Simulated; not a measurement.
**Al2O3: deformation potentials from strained cells**

Wanted: volume and shear deformation potentials of Al2O3, with elastic constants from the same runs. The cell was relaxed beforehand at this level; its volume lies 1.2 % over that of the starting entry.

Method: DFT PBEsol, scalar-relativistic, plane waves, PAW; PAW set soft_1.

## (1) Starting point

It takes space group Cmc2_1 (No. 36, orthorhombic). Conventional cell: a = 9.708 Å, b = 5.530 Å, c = 4.941 Å, α = 90.00°, β = 90.00°, γ = 90.00°. Nearest to Al lie 4 O at 1.69 to 1.81 Å. Nearest to O lie 2 Al at 1.69 Å. Nearest to O lie 3 Al at 1.79 to 1.81 Å. Farther neighbours and most contacts between anions are not listed.

## (2) Tight relaxation

The runs that follow take small differences, which need a base closer to rest than an ordinary relaxation gives.

input.yaml reads:

```yaml
crystal:
  lattice:
    - [4.8540841269, -2.7648528615, 0.0]
    - [4.8540841269, 2.7648528615, 0.0]
    - [0.0, 0.0, 4.9407441942]
  atoms:
    - { symbol: Al, position: [0.9926541438, 0.6717391558, 0.9311941723] }
    - { symbol: Al, position: [0.3282608442, 0.0073458562, 0.9311941723] }
    - { symbol: Al, position: [0.6717391558, 0.9926541438, 0.4311941723] }
    - { symbol: Al, position: [0.0073458562, 0.3282608442, 0.4311941723] }
    - { symbol: O, position: [0.7811494034, 0.2188505966, 0.4913597515] }
    - { symbol: O, position: [0.8984453419, 0.658823482, 0.5869959519] }
    - { symbol: O, position: [0.341176518, 0.1015546581, 0.5869959519] }
    - { symbol: O, position: [0.658823482, 0.8984453419, 0.0869959519] }
    - { symbol: O, position: [0.1015546581, 0.341176518, 0.0869959519] }
    - { symbol: O, position: [0.2188505966, 0.7811494034, 0.9913597515] }
kpoints:
  mp_grid: { grid: [4, 4, 4] }
hamiltonian:
  xc: pbesol
  pseudopotentials: { kind: paw, paw: { folder: soft_1 }, xc_functional: pbe }
scf:
  occupations: { method: fixed }
output:
  forces: true
  stress: true
  eigenvalues: true
basis:
  ecutwfc: 600.0
relax:
  adjacent_minimum: "off"
  f_tol: 0.001
  max_steps: 60
  cell: { stress_tol: 0.01 }
```

Launch:

```
> dft run input.yaml --threads 8 --pin off --max-ram 16384MiB --backend cpu --events-out ev --progress --plain --runs-dir out
```

Numbers of over 12 decimals in the logs are rounded to 6 here.

What it wrote:

```text
Engine: dft, aarch64-unknown-linux-gnu
Pseudopotentials: kind: paw
Pseudopotential: Al, paw, valence charge 3, recommended cutoff 420 eV (normal), soft_1/Al.paw
Pseudopotential: O, paw, valence charge 6, recommended cutoff 420 eV (normal), soft_1/O.paw
Functional definition: PBEsol
  exchange = pbesol_x
  correlation = pbesol_c
Crystal: 10 atoms, lattice volume = 132.618 Å³
[...]
- { symbol: Al, position: [0.671764, 0.992631, 0.431201] }
    - { symbol: Al, position: [0.0073692, 0.328236, 0.431201] }
    - { symbol: O, position: [0.781165, 0.218835, 0.491358] }
    - { symbol: O, position: [0.898465, 0.658808, 0.586991] }
    - { symbol: O, position: [0.341192, 0.101535, 0.586991] }
    - { symbol: O, position: [0.658808, 0.898465, 0.086991] }
    - { symbol: O, position: [0.101535, 0.341192, 0.086991] }
    - { symbol: O, position: [0.218835, 0.781165, 0.991358] }
[key lines of the parts left out:]
SCF converged after 5 iterations
Free energy (F): -5477.571626 eV
Fermi energy:    2.482298 eV
P = ⅓ Tr σ = 0.0000 GPa (0.000 kbar)
```

Wall time 6.1 s (8 threads of Arm Neoverse V2, shared host); peak memory 0.68 GiB; 45 s of CPU time.

Little changed from the start: no atom moved by 0.005 Å and no cell edge by 0.1 %.

A gap read on the k-mesh alone can miss the band edges.

This step gave:

```
free energy                         : -5477.5716 eV
pressure                            : 2.28e-5 GPa
energy per atom                     : -547.7572 eV
volume per atom                     : 13.26 Å³/atom
VBM k                               : 0, 0, 0
CBM k                               : 0, 0, 0
gap on the ground-state mesh        : 4.175 eV
direct gap on the ground-state mesh : 4.175 eV
```

## (3) Effective masses

The curvature is taken from levels at small steps around each extremum, in 13 directions and at two step lengths.

input.yaml reads:

```yaml
crystal:
  lattice:
    - [4.8539578479, -2.7651021097, 0.0]
    - [4.8539578479, 2.7651021097, 0.0]
    - [0.0, 0.0, 4.9405372937]
  atoms:
    - { symbol: Al, position: [0.9926308012, 0.6717638078, 0.9312005677] }
    - { symbol: Al, position: [0.3282361922, 0.0073691988, 0.9312005677] }
    - { symbol: Al, position: [0.6717638078, 0.9926308012, 0.4312005677] }
    - { symbol: Al, position: [0.0073691988, 0.3282361922, 0.4312005677] }
    - { symbol: O, position: [0.7811646646, 0.2188353354, 0.491357684] }
    - { symbol: O, position: [0.898464699, 0.6588077272, 0.5869905903] }
    - { symbol: O, position: [0.3411922728, 0.101535301, 0.5869905903] }
    - { symbol: O, position: [0.6588077272, 0.898464699, 0.0869905903] }
    - { symbol: O, position: [0.101535301, 0.3411922728, 0.0869905903] }
    - { symbol: O, position: [0.2188353354, 0.7811646646, 0.991357684] }
kpoints:
  mp_grid: { grid: [4, 4, 4] }
hamiltonian:
  xc: pbesol
  pseudopotentials: { kind: paw, paw: { folder: soft_1 }, xc_functional: pbe }
scf:
  occupations: { method: gaussian, width: 0.01 }
  n_extra_bands: 16
output:
  eigenvalues: true
  eigenstates:
    kpoints:
      - [0.0, 0.0, 0.0]
      - [0.006180251, 0.006180251, 0.0]
      - [-0.003520637, 0.003520637, 0.0]
      - [0.0, 0.0, 0.006290487]
      - [0.001880631, 0.006859564, 0.0]
      - [0.006859564, 0.001880631, 0.0]
      - [0.004370097, 0.004370097, 0.004448046]
      - [0.004370097, 0.004370097, -0.004448046]
      [... 151 more points cut here ...]
basis:
  ecutwfc: 600.0
checkpoint:
  read: start.run
  write: ck
  compress: false
  write_wavefunctions: false
  write_every: 100000
```

What it wrote:

```text
Warning: checkpoint.read: basis.xc_grid differs: saved 2, current 1 (points along each axis for each point of the dense box; where the key is left out runs that use forces, runs that use the stress, dielectric runs by a finite field, finite-displacement phonons, runs of phonons.displacement_patterns under a GGA or a meta-GGA, phonons by method: dfpt, dielectric runs by the response, runs on support functions, runs on [...]
[...]
--- Band table (eV; the first three rows and the last of 21) ---
  k-point 0: bands = [... 20 lower, 1.6139, 2.0087, 2.4302, 2.4823, 6.6573, 10.9490, 11.1213, 11.4450, ... 12 higher]
  k-point 1: bands = [... 20 lower, 1.8239, 1.9974, 2.3959, 2.4198, 7.4618, 10.5907, 10.8644, 11.1124, ... 12 higher]
  k-point 2: bands = [... 20 lower, 2.0343, 2.0343, 2.3377, 2.3377, 9.0725, 9.0725, 10.4777, 10.4777, ... 12 higher]
  k-point 20: bands = [... 20 lower, 1.7398, 1.7398, 2.2422, 2.2422, 10.0270, 10.0270, 10.4570, 10.4570, ... 12 higher]
[key lines of the parts left out:]
SCF converged after 3 iterations
Free energy (F): -5477.571808 eV
Fermi energy:    4.569813 eV
```

It took 16 s on 8 threads; peak memory 1.1 GiB.

Numbers from this step:

```yaml
free_energy: -5477.5718 eV
gap: 4.175 eV
least_direct_gap_at_the_extrema: 4.175 eV
```

Principal masses from central differences at 0.008 and 0.03 1/Å; none where several bands meet, where no mass tensor could be fitted or where the gap at the point is too small for a parabola. Band extrema:

```
      band              point      k1       k2     k3  valleys in the zone  degeneracy  E - E_VBM (eV)  direct gap there (eV)  m1 (m_e)  m2 (m_e)  m3 (m_e)  DOS mass of one valley (m_e)  conductivity mass (m_e)  non-parabolicity (1/eV)
conduction                  Γ       0        0      0                    1           1           4.175                  4.175     0.411     0.438     0.484                         0.443                    0.442                        -
   valence                  Γ       0        0      0                    1           1               0                  4.175      4.79      5.67      26.6                          8.97                      7.1                        -
   valence  (0.08,-0.08,0.15)  0.0824  -0.0824  0.151                    4           1         -0.0038                  4.758      2.49      2.63      33.8                          6.05                     3.69                        -
```

The refined gap is 4.175 eV, within a few meV of the value on the ground-state mesh.

## (4) Strained cell: uniform, +0.5 %

Uniform scaling of the cell gives the volume potentials and the stiffness against it.

The cell differs from the one that the last finished run ended in (a 5.586 → 5.614 Å, b 5.586 → 5.614 Å, c 4.941 → 4.965 Å).

input.yaml reads:

```yaml
crystal:
  lattice:
    - [4.8782276371, -2.7789276202, 0.0]
    - [4.8782276371, 2.7789276202, 0.0]
    - [0.0, 0.0, 4.9652399801]
  atoms:
    - { symbol: Al, position: [0.9926308012, 0.6717638078, 0.9312005677] }
    - { symbol: Al, position: [0.3282361922, 0.0073691988, 0.9312005677] }
    - { symbol: Al, position: [0.6717638078, 0.9926308012, 0.4312005677] }
    - { symbol: Al, position: [0.0073691988, 0.3282361922, 0.4312005677] }
    - { symbol: O, position: [0.7811646646, 0.2188353354, 0.491357684] }
    - { symbol: O, position: [0.898464699, 0.6588077272, 0.5869905903] }
    - { symbol: O, position: [0.3411922728, 0.101535301, 0.5869905903] }
    - { symbol: O, position: [0.6588077272, 0.898464699, 0.0869905903] }
    - { symbol: O, position: [0.101535301, 0.3411922728, 0.0869905903] }
    - { symbol: O, position: [0.2188353354, 0.7811646646, 0.991357684] }
kpoints:
  mp_grid: { grid: [4, 4, 4] }
hamiltonian:
  xc: pbesol
  pseudopotentials: { kind: paw, paw: { folder: soft_1 }, xc_functional: pbe }
scf:
  occupations: { method: gaussian, width: 0.01 }
  n_extra_bands: 10
output:
  forces: true
  stress: true
  eigenvalues: true
  eigenstates: { kpoints: [[0.0, 0.0, 0.0], [0.0, 0.0, 0.0]] }
  write_potential: true
  volumetric_format: npy
basis:
  ecutwfc: 600.0
relax:
  adjacent_minimum: "off"
  f_tol: 0.002
  max_steps: 30
```

What it wrote:

```text
[...]
- { symbol: Al, position: [0.672500, 0.990896, 0.431888] }
    - { symbol: Al, position: [0.00910383, 0.327500, 0.431888] }
    - { symbol: O, position: [0.787282, 0.212718, 0.485824] }
    - { symbol: O, position: [0.895800, 0.657719, 0.589070] }
    - { symbol: O, position: [0.342281, 0.104200, 0.589070] }
    - { symbol: O, position: [0.657719, 0.895800, 0.089070] }
    - { symbol: O, position: [0.104200, 0.342281, 0.089070] }
    - { symbol: O, position: [0.212718, 0.787282, 0.985824] }
[key lines of the parts left out:]
SCF converged after 5 iterations
Free energy (F): -5477.563118 eV
Fermi energy:    4.427487 eV
P = ⅓ Tr σ = -1.3727 GPa (-13.727 kbar)
```

The job ended after 9.8 s (8 threads; peak memory 0.7 GiB; 73 s of CPU time).

Step by step:

```
step  energy less that of the first step (eV)  largest force component (eV/Å)
   1                                   0.0000                          0.0870
   2                                  -0.0020                          0.0727
   3                                  -0.0048                          0.0302
   4                                  -0.0041                          0.0946
   5                                  -0.0053                          0.0059
   6                                  -0.0053                          0.0001
```

Relaxation step 4 was tried and not accepted.

Forces are held to the 4 operations that the run works with; a distortion that breaks them can't arise in this run.

The atoms that moved most (Å):

```
atom      dx      dy      dz  length
  O5   0.000  -0.034  -0.027   0.044
 O10   0.000   0.034  -0.027   0.044
  O6  -0.018   0.004   0.010   0.021
  O7   0.018   0.004   0.010   0.021
  O8  -0.018  -0.004   0.010   0.021
  O9   0.018  -0.004   0.010   0.021
 Al1  -0.005   0.007   0.003   0.009
 Al3  -0.005  -0.007   0.003   0.009
```

The relaxed structure:

```xyz
10
Lattice="4.8782 -2.7789 0.0000 4.8782 2.7789 0.0000 0.0000 0.0000 4.9652" Properties=species:S:1:pos:R:3 pbc="T T T"
Al    8.1144   -0.8848    4.6270
Al    1.6420   -0.8848    4.6270
Al    8.1144    0.8848    2.1444
Al    1.6420    0.8848    2.1444
O     4.8782   -1.5967    2.4122
O     7.5784   -0.6616    2.9249
O     2.1780   -0.6616    2.9249
O     7.5784    0.6616    0.4423
O     2.1780    0.6616    0.4423
O     4.8782    1.5967    4.8949
```

From the run's Fermi level; bands 1 to 24 are filled. Levels at the listed points:

```
k1  k2  k3  band 22 (eV)  band 23 (eV)  band 24 (eV)  band 25 (eV)  band 26 (eV)  band 27 (eV)
 0   0   0        -2.524        -2.075        -2.051         2.051         6.379         6.452
 0   0   0        -2.524        -2.075        -2.051         2.051         6.379         6.452
```

The pressure is -1.37 GPa.

## (5) Strained cell: uniform, -0.5 %

The same strain reversed: the difference of the two runs gives the linear term.

The cell differs from the one that the last finished run ended in (a 5.614 → 5.558 Å, b 5.614 → 5.558 Å, c 4.965 → 4.916 Å).

input.yaml, as its differences from that of step 4:

```diff
@@ -2,5 +2,5 @@
   lattice:
-    - [4.8782276371, -2.7789276202, 0.0]
-    - [4.8782276371, 2.7789276202, 0.0]
-    - [0.0, 0.0, 4.9652399801]
+    - [4.8296880587, -2.7512765991, 0.0]
+    - [4.8296880587, 2.7512765991, 0.0]
+    - [0.0, 0.0, 4.9158346072]
   atoms:
```

What it wrote:

```text
[...]
Crystal: 10 atoms, lattice volume = 130.641 Å³
Basis set: ecut = 600 eV, 4359 PW (Γ), exchange–correlation on 90×90×80 points (8 copies of the dense FFT grid, shifted against one another)
Bands: 34, of which v1, the nominal top of the filled ones, is band 24 counted from 1 (23 counted from 0)
Symmetry: 4 space group operations
[...]
- { symbol: Al, position: [0.671060, 0.994525, 0.430515] }
    - { symbol: Al, position: [0.00547523, 0.328940, 0.430515] }
    - { symbol: O, position: [0.774815, 0.225185, 0.497347] }
    - { symbol: O, position: [0.901613, 0.659911, 0.584681] }
    - { symbol: O, position: [0.340089, 0.098387, 0.584681] }
    - { symbol: O, position: [0.659911, 0.901613, 0.084681] }
    - { symbol: O, position: [0.098387, 0.340089, 0.084681] }
    - { symbol: O, position: [0.225185, 0.774815, 0.997347] }
[key lines of the parts left out:]
SCF converged after 2 iterations
Free energy (F): -5477.563586 eV
Fermi energy:    4.711639 eV
P = ⅓ Tr σ = 1.2866 GPa (12.866 kbar)
```

Wall time 10 s (8 threads); peak memory 0.68 GiB.

Step by step:

```
step  energy less that of the first step (eV)  largest force component (eV/Å)
   1                                   0.0000                          0.0916
   2                                  -0.0020                          0.0790
   3                                  -0.0053                          0.0601
   4                                  -0.0029                          0.2274
   5                                  -0.0061                          0.0126
   6                                  -0.0062                          0.0015
   7                                  -0.0062                          0.0015
```

Relaxation step 4 was tried and not accepted.

The run keeps the 4 symmetry operations that it works with, so distortions that break them were not tested.

The atoms that moved most (Å):

```
atom      dx      dy      dz  length
  O5   0.000   0.035   0.029   0.046
 O10   0.000  -0.035   0.029   0.046
  O8   0.021   0.006  -0.011   0.024
  O6   0.021  -0.006  -0.011   0.024
  O9  -0.021   0.006  -0.011   0.024
  O7  -0.021  -0.006  -0.011   0.024
 Al4  -0.006   0.007  -0.003   0.010
 Al2  -0.006  -0.007  -0.003   0.010
```

The relaxed structure:

```xyz
10
Lattice="4.8297 -2.7513 0.0000 4.8297 2.7513 0.0000 0.0000 0.0000 4.9158" Properties=species:S:1:pos:R:3 pbc="T T T"
Al    8.0443   -0.8899    4.5743
Al    1.6151   -0.8899    4.5743
Al    8.0443    0.8899    2.1163
Al    1.6151    0.8899    2.1163
O     4.8297   -1.5122    2.4449
O     7.5417   -0.6650    2.8742
O     2.1177   -0.6650    2.8742
O     7.5417    0.6650    0.4163
O     2.1177    0.6650    0.4163
O     4.8297    1.5122    4.9028
```

From the run's Fermi level; bands 1 to 24 are filled. Levels at the listed points:

```
k1  k2  k3  band 22 (eV)  band 23 (eV)  band 24 (eV)  band 25 (eV)  band 26 (eV)  band 27 (eV)
 0   0   0        -2.591        -2.206        -2.121         2.121         6.381         6.646
 0   0   0        -2.591        -2.206        -2.121         2.121         6.381         6.646
```

The pressure is 1.29 GPa.

From the first step to the last the energy fell by 0.006 eV, and the largest move was 0.046 Å (O5 and 1 other atom alike).

## (6) Strained cell: along x, +0.5 %

A stretch along x gives the potentials and stresses for that axis.

The cell differs from the one that the last finished run ended in (a 5.558 → 5.607 Å, b 5.558 → 5.607 Å, c 4.916 → 4.941 Å, γ 59.3 → 59.1°).

input.yaml, as its differences from that of step 5:

```diff
@@ -2,5 +2,5 @@
   lattice:
-    - [4.8296880587, -2.7512765991, 0.0]
-    - [4.8296880587, 2.7512765991, 0.0]
-    - [0.0, 0.0, 4.9158346072]
+    - [4.8782276371, -2.7651021097, 0.0]
+    - [4.8782276371, 2.7651021097, 0.0]
+    - [0.0, 0.0, 4.9405372937]
   atoms:
```

What it wrote:

```text
[...]
Crystal: 10 atoms, lattice volume = 133.284 Å³
Basis set: ecut = 600 eV, 4443 PW (Γ), exchange–correlation on 90×90×80 points (8 copies of the dense FFT grid, shifted against one another)
Bands: 34, of which v1, the nominal top of the filled ones, is band 24 counted from 1 (23 counted from 0)
Symmetry: 4 space group operations
[...]
- { symbol: Al, position: [0.671764, 0.992935, 0.431641] }
    - { symbol: Al, position: [0.00706515, 0.328236, 0.431641] }
    - { symbol: O, position: [0.783100, 0.216900, 0.489085] }
    - { symbol: O, position: [0.897574, 0.658584, 0.587686] }
    - { symbol: O, position: [0.341416, 0.102426, 0.587686] }
    - { symbol: O, position: [0.658584, 0.897574, 0.087686] }
    - { symbol: O, position: [0.102426, 0.341416, 0.087686] }
    - { symbol: O, position: [0.216900, 0.783100, 0.989085] }
[key lines of the parts left out:]
SCF converged after 6 iterations
Free energy (F): -5477.569357 eV
Fermi energy:    4.519829 eV
P = ⅓ Tr σ = -0.5603 GPa (-5.603 kbar)
```

Elapsed: 7.7 s, on 8 threads; peak memory 0.7 GiB.

The steps of the relaxation:

```
step  energy less that of the first step (eV)  largest force component (eV/Å)
   1                                   0.0000                          0.1629
   2                                  -0.0011                          0.0902
   3                                  -0.0019                          0.0178
   4                                  -0.0021                          0.0104
   5                                  -0.0022                          0.0007
```

The run keeps the 4 symmetry operations that it works with, so distortions that break them were not tested.

The atoms that moved most (Å):

```
atom      dx      dy      dz  length
 O10   0.000   0.011  -0.011   0.016
  O5   0.000  -0.011  -0.011   0.016
  O7   0.005   0.002   0.003   0.007
  O6  -0.005   0.002   0.003   0.007
  O9   0.005  -0.002   0.003   0.007
  O8  -0.005  -0.002   0.003   0.007
```

Final coordinates:

```
Al O
1.0
     4.87823   -2.76510    0.00000
     4.87823    2.76510    0.00000
     0.00000    0.00000    4.94054
Al O
4 6
Direct
  0.99293 0.67176 0.93164
  0.32824 0.00707 0.93164
  0.67176 0.99293 0.43164
  0.00707 0.32824 0.43164
  0.78310 0.21690 0.48909
  0.89757 0.65858 0.58769
  0.34142 0.10243 0.58769
  0.65858 0.89757 0.08769
  0.10243 0.34142 0.08769
  0.21690 0.78310 0.98909
```

From the run's Fermi level; bands 1 to 24 are filled. Levels at the listed points:

```
k1  k2  k3  band 22 (eV)  band 23 (eV)  band 24 (eV)  band 25 (eV)  band 26 (eV)  band 27 (eV)
 0   0   0        -2.549        -2.119        -2.077         2.077         6.365         6.511
 0   0   0        -2.549        -2.119        -2.077         2.077         6.365         6.511
```

The relaxation ends 0.2 meV an atom lower, with a largest force component of 6.7e-4 eV/Å.

(Part 1 of 2 ends here.)

[Launcher and loader lines and one remark on files are left out of these logs.]

[Logs are printed without paths, hosts, clocks, repeated set-up lines and the standing remarks that a program may print on its own settings, such as how far it seeks lower states.]

[Hosts, paths, dates, database ids (printed as entryN), source tags and the programs' standing remarks are cut or masked in the printed files.]
